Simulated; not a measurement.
# Au_Al in Al2O3 (R-3c), charge 0, part 2 of 2

Aim: the structure, spin and electronic states of Au_Al in Al2O3 (R-3c) with charge 0. The model is a cell of 80 host atoms with 1 Al taken out and 1 Au put in.

Plane-wave PAW DFT, PBEsol; relaxation and single points of a defect supercell.

So far: The starting structure; Relaxing the atoms, PBEsol.

**3. Single point**

Level of this step: plane-wave PAW DFT, PBEsol; single point of a neutral defect supercell on the structure relaxed with PBEsol; PAW set soft_1.

The relaxed structure is kept and the sampling changed to a 2×2×2 shifted mesh. This run also reports how far each state near the gap is spread, and the spin density at the nuclei.

The sampling is now a 2×2×2 shifted mesh.

Input file q0_M2.point/input.yaml:

```yaml
crystal:
  checkpoint: "../q0_M2.relax.run"
  host: checkpoint
basis:
  ecutwfc: 420
  xc_grid: 2
hamiltonian:
  xc: pbesol
  pseudopotentials: { kind: paw, paw: { folder: soft_1 }, xc_functional: pbe }
kpoints:
  mp_grid: { grid: [2, 2, 2], shift: [0.5, 0.5, 0.5] }
magnetization:
  spin_polarized: true
  initial_magnetization: 2
  spin_locking: { lock_magnetization: hard }
scf:
  occupations: { method: fermi_dirac, width: 0.01 }
  max_iter: 60
output:
  forces: true
  eigenvalues: true
  charged_corrections:
    epsilon: [3.29, 3.29, 3.26]
    static_epsilon: [9.66, 9.66, 11.75]
    defect_position: [0.426023, 0.426023, 0.426023]
  eigenstates: { localisation: true }
  populations: true
  efg: {}
  band_densities: [{ bands: [v1, v1] }, { bands: [c1, c1] }]
  write_density: true
  write_potential: true
  volumetric_format: npy
  elf: true
checkpoint:
  read: "../q0_M2.relax.run"
  write: "../q0_M2.point.run"
  compress: false
  write_wavefunctions: false
  write_every: 100000
```

Command:

```console
$ dft run input.yaml --threads 4 --pin off --max-ram 7536MiB --backend cpu --events-out ev --progress --plain --runs-dir out
```

Numbers of over 12 decimals in the logs are rounded to 6 here.

Output:

```text
[...]
crystal.checkpoint: the structure is that of <dir>, a `relax` run, at its step 6: its result, under pbesol at a charge of 0 e; 80 atoms read, 0 with a starting moment; crystal.structure_sha256 for this input is
Au: output.efg is read without spin–orbit coupling, which moves field gradients at and beside such atoms by some per cent and up to a factor of two; PAW files take it under magnetization.noncollinear and magnetization.spin_orbit
[...]
Crystal: 80 atoms, lattice volume = 684.717 Å³
Basis set: ecut = 420 eV, 13355 PW (Γ), exchange–correlation on 144×144×144 points (8 copies of the dense FFT grid, shifted against one another)
Bands: 281, of which v1, the nominal top of the filled ones, is band 200 counted from 1 (199 counted from 0)
Symmetry: 1 space group operations
[...]
k-points: 4 of 8 (time reversal used)
[...]
Starting moments: Σ|m| = 2 μB on 80 of 80 sites; this step starts from the density that it was given
[...]
SCF iter   7: F=-56305.004160 eV  HF=-56305.004160 eV  |F-HF|=1.24e-9  |Δ(HF+E_count)|=   2.08e-9  Δρ=4.10e-7 (↑4.10e-7 ↓4.01e-7)  dr2=3.75e-9  dr2_m=1.48e-10  M=2.000 μB ∫|m|=2.136 μB  ethr=1.60e-11  ⟨swp⟩=5.0  Hψ=10797  notcnv=0
SCF 1 converged in 7 iterations: F = -56305.004160 eV  dr2 = 3.75e-9
[...]
SCF converged after 7 iterations
Stability checked in part: among states of this total moment the steps that led to this state did not find it unstable. No probe was made; neither looks for a lower state of another moment (fixed_total_moment; see scf.lower_state_search)
an eigenvalue changed by more than its tolerance at an iteration that met the thresholds in force, so the SCF went on 1 time: the last check found none over its tolerance
Magnetization: 2.0000 μB (201.0000 up, 199.0000 down)
Absolute magnetization: 2.1364 μB (∫|ρ↑−ρ↓|, with the PAW one-centre terms)
[...]
Per-site moments (μB) at R_I (Å): [(-0.00113378, 0.767330), (0.789732, 0.850296), (3.978988636067915e-5, 0.766981), [... 77 left out ...]
Free energy (F): -56305.004160 eV
[...]
Internal energy: -56305.004160 eV  (E = F + TS)
E sigma→0 (E₀):  -56305.004160 eV
Fermi energy:    10.153688 (↑ 11.899600, ↓ 9.229733) eV
[...]
--- Forces (eV/Å), atoms counted from 1 ---
  atom   1  Al     0.00128448     0.00237195    -0.00893075
  atom   2  Au    -0.00008811    -0.00000721    -0.02491161
  [... 15 atoms left out ...]
  atom  18  O      0.00165634     0.00495786     0.01113506
  [... 1 atom left out ...]
  atom  20  O     -0.01239549     0.00425373     0.00073041
  [... 4 atoms left out ...]
  atom  25  O      0.00245767    -0.00502367     0.01126427
  atom  26  O      0.01001982     0.01142145     0.00316736
  [... 6 atoms left out ...]
  atom  33  Al     0.00625069    -0.00140136     0.00855861
  [... 13 atoms left out ...]
  atom  47  O     -0.00468549    -0.00159981     0.01119123
  [... 1 atom left out ...]
  atom  49  O      0.00295771    -0.01470689     0.00354111
  [... 13 atoms left out ...]
  atom  63  Al    -0.00605904    -0.00671338     0.00515270
  [... 17 atoms left out ...]
  max |Σ_I F_I| component: 8.35e-6 eV/Å
--- PAW observables at the nuclei: V_zz in 10²¹ V/m², potentials from the cell's mean, atoms counted from 1 ---
  atom   1  Al V_zz =    +1.065052   η = 0.0001   by run symmetry: allowed
            electrostatic potential = -1231.804072 V   contact ρ = 10081.704953 e/Å³   contact ρ_s (e/Å³): all electrons -0.051964, valence -0.052608
  atom   2  Au V_zz =    +1.802159   η = 0.0025   by run symmetry: allowed
[...]
atom  18  O  V_zz =    -4.296668   η = 0.8262   by run symmetry: allowed
[...]
atom  20  O  V_zz =    +5.888220   η = 0.7804   by run symmetry: allowed
[...]
atom  25  O  V_zz =    -4.296318   η = 0.8265   by run symmetry: allowed
[...]
atom  26  O  V_zz =    +5.892331   η = 0.7800   by run symmetry: allowed
[...]
atom  33  Al V_zz =    -0.539926   η = 0.3516   by run symmetry: allowed
[...]
atom  47  O  V_zz =    -4.299304   η = 0.8266   by run symmetry: allowed
[...]
atom  49  O  V_zz =    +5.890778   η = 0.7803   by run symmetry: allowed
[...]
atom  63  Al V_zz =    -0.539167   η = 0.3510   by run symmetry: allowed
[...]
--- Band table (eV; the first three rows and the last of 8) ---
[...]
[... further k-points left out ...]
--- Löwdin populations: 80 sites ---
  site symbol       q [e]    m [muB]
     0     Al      1.7878    -0.0070
     1     Au     17.5923     0.8192
  [... 15 atoms left out ...]
    17      O      6.7456     0.1812
  [... 1 atom left out ...]
    19      O      6.7550     0.1863
  [... 4 atoms left out ...]
    24      O      6.7456     0.1812
    25      O      6.7550     0.1864
  [... 6 atoms left out ...]
    32     Al      1.7750    -0.0049
  [... 13 atoms left out ...]
    46      O      6.7455     0.1814
  [... 1 atom left out ...]
    48      O      6.7550     0.1864
  [... 13 atoms left out ...]
    62     Al      1.7750    -0.0049
  [... 17 atoms left out ...]
  spilling = 0.007755 (of n_electrons = 400.000000)
--- Band densities, each state counted as filled ---
  window                                       electrons  max residual (eV)  cut levels
  bands: [v1, v1]                    1.000000 + 1.000000             3.3e-5           0
  bands: [c1, c1]                    1.000000 + 1.000000             3.2e-5           0
```

The job ended after 2.7 min (4 threads of Arm Neoverse V1, shared host; peak memory 4.1 GiB; 11 min of CPU time).

Under PBEsol at a 2×2×2 shifted mesh the largest force component on this structure is 0.02 eV/Å.

From eigenstates.tsv, first k-point; energies on the run's zero. The participation number counts the atoms that a state is spread over, of 80; bands count from 0.

| spin | band | energy (eV) | occupation | participation | largest share on | share |
| --- | --- | --- | --- | --- | --- | --- |
| down | 193 | 7.667 | 1.00 | 36.0 | O10 | 0.05 |
| down | 194 | 7.775 | 1.00 | 24.4 | Au2 | 0.10 |
| down | 195 | 7.805 | 1.00 | 23.8 | Au2 | 0.14 |
| down | 196 | 7.848 | 1.00 | 38.6 | Au2 | 0.08 |
| down | 197 | 7.860 | 1.00 | 40.4 | Au2 | 0.05 |
| down | 198 | 7.891 | 1.00 | 8.2 | Au2 | 0.29 |
| down | 199 | 10.533 | 0.00 | 4.5 | Au2 | 0.43 |
| down | 200 | 10.548 | 0.00 | 4.5 | Au2 | 0.43 |
| down | 201 | 14.079 | 0.00 | 59.4 | Au2 | 0.06 |
| down | 202 | 15.422 | 0.00 | 27.9 | Au2 | 0.14 |
| down | 203 | 16.050 | 0.00 | 37.2 | Au2 | 0.12 |
| up | 195 | 7.683 | 1.00 | 34.0 | O79 | 0.06 |
| up | 196 | 7.694 | 1.00 | 25.8 | Au2 | 0.12 |
| up | 197 | 7.794 | 1.00 | 51.7 | O15 | 0.03 |
| up | 198 | 7.801 | 1.00 | 48.1 | O30 | 0.04 |
| up | 199 | 9.781 | 1.00 | 5.1 | Au2 | 0.39 |
| up | 200 | 9.799 | 1.00 | 5.2 | Au2 | 0.39 |
| up | 201 | 13.991 | 0.00 | 45.1 | Au2 | 0.09 |
| up | 202 | 15.265 | 0.00 | 22.2 | Au2 | 0.17 |
| up | 203 | 15.964 | 0.00 | 52.5 | Au2 | 0.08 |
| up | 204 | 16.731 | 0.00 | 62.6 | Al1 | 0.03 |
| up | 205 | 16.863 | 0.00 | 58.3 | O50 | 0.03 |

Under PBEsol at the first k-point of a 2×2×2 shifted mesh, the highest filled state is spin up, spread over 5 of 80 atoms, and the lowest empty one, 0.73 eV above it, is spin down, spread over 4 of 80 atoms.

Valence electrons by atom (Löwdin), nearest atoms first, with the excess over far atoms of the same element, which can also hold differences between inequivalent host sites (the log counts sites from 0):

| atom | distance from the centre (Å) | electrons | excess |
| --- | --- | --- | --- |
| Au2 | 0.08 | 17.592 | - |
| O26 | 2.09 | 6.755 | -0.019 |
| O49 | 2.09 | 6.755 | -0.019 |
| O20 | 2.09 | 6.755 | -0.019 |
| O47 | 2.13 | 6.745 | -0.029 |
| O25 | 2.13 | 6.746 | -0.029 |
| O18 | 2.13 | 6.746 | -0.029 |
| Al1 | 2.67 | 1.788 | 0.043 |

The largest moments in the atoms' spheres: Au2 0.79, O47 0.15, O18 0.15, O25 0.15, O49 0.15, O26 0.15 μB.

Contact couplings A = (2/3) μ0 ge μB gN μN ρs / (2S h), for each element's most abundant magnetic isotope:

| atom | isotope | distance from the centre (Å) | contact spin density (e/Å³) | A (MHz) |
| --- | --- | --- | --- | --- |
| Au2 | 197Au | 0.08 | -14.4 | -83.0 |
| O25 | 17O | 2.13 | 0.671 | -30.1 |
| O18 | 17O | 2.13 | 0.671 | -30.1 |
| O47 | 17O | 2.13 | 0.670 | -30.1 |
| O26 | 17O | 2.09 | 0.589 | -26.5 |
| O20 | 17O | 2.09 | 0.589 | -26.5 |
| O49 | 17O | 2.09 | 0.589 | -26.5 |
| Al1 | 27Al | 2.67 | -0.0520 | -4.5 |
| Al63 | 27Al | 2.84 | -0.0475 | -4.1 |
| Al53 | 27Al | 2.85 | -0.0475 | -4.1 |

Spin density in the ac plane at fractional y = 0.426, through the centre, with atoms of Au and O and Al within 0.45 Å of it.

Ten even steps from '_' (0.00 e/Å³) to '@' (0.51 e/Å³), each cell a mean:
```
__________________________________________________________
__________________________________________________________
__________________________________________________________
__________________________________________________________
__________________________________________________________
__________________________________________________________
__________________________________________________________
__________________________________________________________
________________::::______________________________________
__________________________________________________________
______________________..__________________________________
____________________::%%==________________________________
____________________..##@@==..____________________________
____________________::++%%@@**..__________________________
______________________..==@@==..__________________________
________________________..****..__________________________
____________________________..____________________________
__________________________________________________________
____________________________::::__________________________
______________________________..__________________________
__________________________________________________________
__________________________________________________________
__________________________________________________________
__________________________________________________________
```
Columns run along a (10.3 Å), rows up along c (10.3 Å). Atoms in or near the plane, at fractional coordinates: Au at (0.43, 0.43), O at (0.03, 0.22), O at (0.28, 0.13), Al at (0.43, 0.93), O at (0.03, 0.72), O at (0.25, 0.65), Al at (0.93, 0.43), O at (0.53, 0.20), O at (0.78, 0.13), Al at (0.93, 0.93), O at (0.53, 0.72), O at (0.78, 0.63).

Electrostatic potential energy in the ac plane at fractional y = 0.426, through the centre, with atoms of Au and O and Al within 0.45 Å of it. With pseudopotentials it is smooth inside the atoms' cores, unlike the true potential.

Values in eV, 13 rows by 16 columns, each cell a mean:
```
  6  13  13  11   9  -1   8   2   6  13  13  11   9  -1   8   2
 -2  11  12   7   5   6   0   2  -2  11  12   7   5   6   0   2
  5  11  12   7  -3   2   9   3   5  11  12   6  -4   2   9   2
-16   8  12   0 -10   3   9  -8 -16   8  12   9  -3   2   9  -8
 -3   3  10   6 -18  -4  12  11  -4   3   9   8 -20 -12  11  12
 14  12  10  11   9   3   6  12  14  12  10  11   7  -3   8  13
 11  14  13  12   9 -15 -25 -13   9  14  13  12   9  -3   1   1
  1  12  13   9   9  -2 -24 -26 -12  11  13  10   8   2   5   8
  0  10  11   5   0   6   1 -14 -10   9  11   6   0   6   4  -2
 -2  11  13   9  -1   0   9   1   3  11  13   9   0  -1   8  -4
-19   1  11   7 -16   0  11  -2 -22   2  11   7 -16  -1  10   2
 11   9   9  10  -6 -13  11  13   6   6   9  11  -6 -13  11  14
 13  13  12  11   9   1   1   8  13  14  12  11   9   0   1   8
```
Columns run along a (10.3 Å; values clipped at the 3rd and 97th percentile), rows up along c (10.3 Å). Atoms in or near the plane, at fractional coordinates: Au at (0.43, 0.43), O at (0.03, 0.22), O at (0.28, 0.13), Al at (0.43, 0.93), O at (0.03, 0.72), O at (0.25, 0.65), Al at (0.93, 0.43), O at (0.53, 0.20), O at (0.78, 0.13), Al at (0.93, 0.93), O at (0.53, 0.72), O at (0.78, 0.63).

Valence density in the ac plane at fractional y = 0.426, through the centre, with atoms of Au and O and Al within 0.45 Å of it. It is the smooth field of the valence electrons, not physical close to the nuclei.

Ten steps, logarithmic in the rise over the least value, from '0' (0 e/Å³) to '9' (13 e/Å³), each cell a mean:
```
11001222211000110001222110001
11111233321000111101233320000
11111123332100011111234321000
11100112222111111100123322111
21000111111223321000111222233
53101233211235542101122111245
75311356531135764211344321246
66421257753113665311356642125
44431135664201344321246763112
12221012443210012211124664200
00011001234321000010012343210
00001111246764200001111122110
11001222247998520001222110001
11111233236899842001233321000
11111133323689863101234321000
11100112222356653100123322111
21000011111123332100111211233
53100122211234432101122111245
76311234431135664211344321246
66521246653124676311356642124
44431135775212455421246763112
12221113565310123321124664200
00001001234310001111012343210
00000111112211000001111122110
```
Columns run along a (10.3 Å), rows up along c (10.3 Å). Atoms in or near the plane, at fractional coordinates: Au at (0.43, 0.43), O at (0.03, 0.22), O at (0.28, 0.13), Al at (0.43, 0.93), O at (0.03, 0.72), O at (0.25, 0.65), Al at (0.93, 0.43), O at (0.53, 0.20), O at (0.78, 0.13), Al at (0.93, 0.93), O at (0.53, 0.72), O at (0.78, 0.63).

From the caveats of place-levels on the PBEsol run of this state at a 2×2×2 shifted mesh, each cut to its opening words:

- charge 0 (2 μB): its alignment with the host at atomic sites is doubtful: the mean over the far sites moves by -0.0514 eV from their farther parts to their nearer, more than [...]

**4. Results**

| Item | Value |
| --- | --- |
| charge | 0 |
| total moment | 2.00 μB, locked in the input |
| energy gained in the first finished relaxation of this state as set up | 5.21 eV, from the randomly displaced start |
| largest displacement from the ideal sites | 0.24 Å |
| neighbours of Au2 | O 2.06, O 2.06, O 2.06, O 2.18, O 2.18, O 2.18 Å |
| move of Au2 off its site | 0.08 Å |
| highest filled state at the first k-point | spin up, spread over 5 of 80 atoms |
| lowest empty state at the first k-point | 0.73 eV above it, spin down, spread over 4 of 80 atoms |
| largest moment in an atom's sphere | 0.79 μB on Au2 |
| largest contact hyperfine coupling | -83 MHz (197Au, Au2) |

At charge 0 the cell relaxes by 5.21 eV from its start (a figure that depends in part on that start) in its first finished relaxation; after the last one (PBEsol) atoms stand up to 0.24 Å from the ideal sites; at the first k-point the highest filled state is spread over 5 of 80 atoms and the lowest empty one lies 0.73 eV above it. place-levels (PBEsol) holds charge 0 at 2 μB (lowest) and 0 μB (0.21 eV over the lowest), and puts (+1/0) at 1.80 eV and (0/−1) at 2.83 eV above the valence top, with a gap of 6.04 eV. The energy fell by 5.206 eV from the randomly displaced start; against the sites as typed, O49 ends farthest off, by 0.24 Å, once the mean shift is taken out. What this leaves open: PBEsol makes the gap too small and tends to spread out bound carriers; spin–orbit coupling, which can matter with heavy atoms, is left out.

[Logs are printed without paths, hosts, clocks, repeated set-up lines and the standing remarks that a program may print on its own settings, such as how far it seeks lower states.]

[Hosts, paths, dates, database ids (printed as entryN), source tags and the programs' standing remarks are cut or masked in the printed files.]

[A defect's name tells the site on which it was built; relaxed atoms can leave that site.]

[For some hosts the program warned that the k-mesh of the response run may be too coarse for force constants and the static dielectric constant; such warnings are not shown here.]
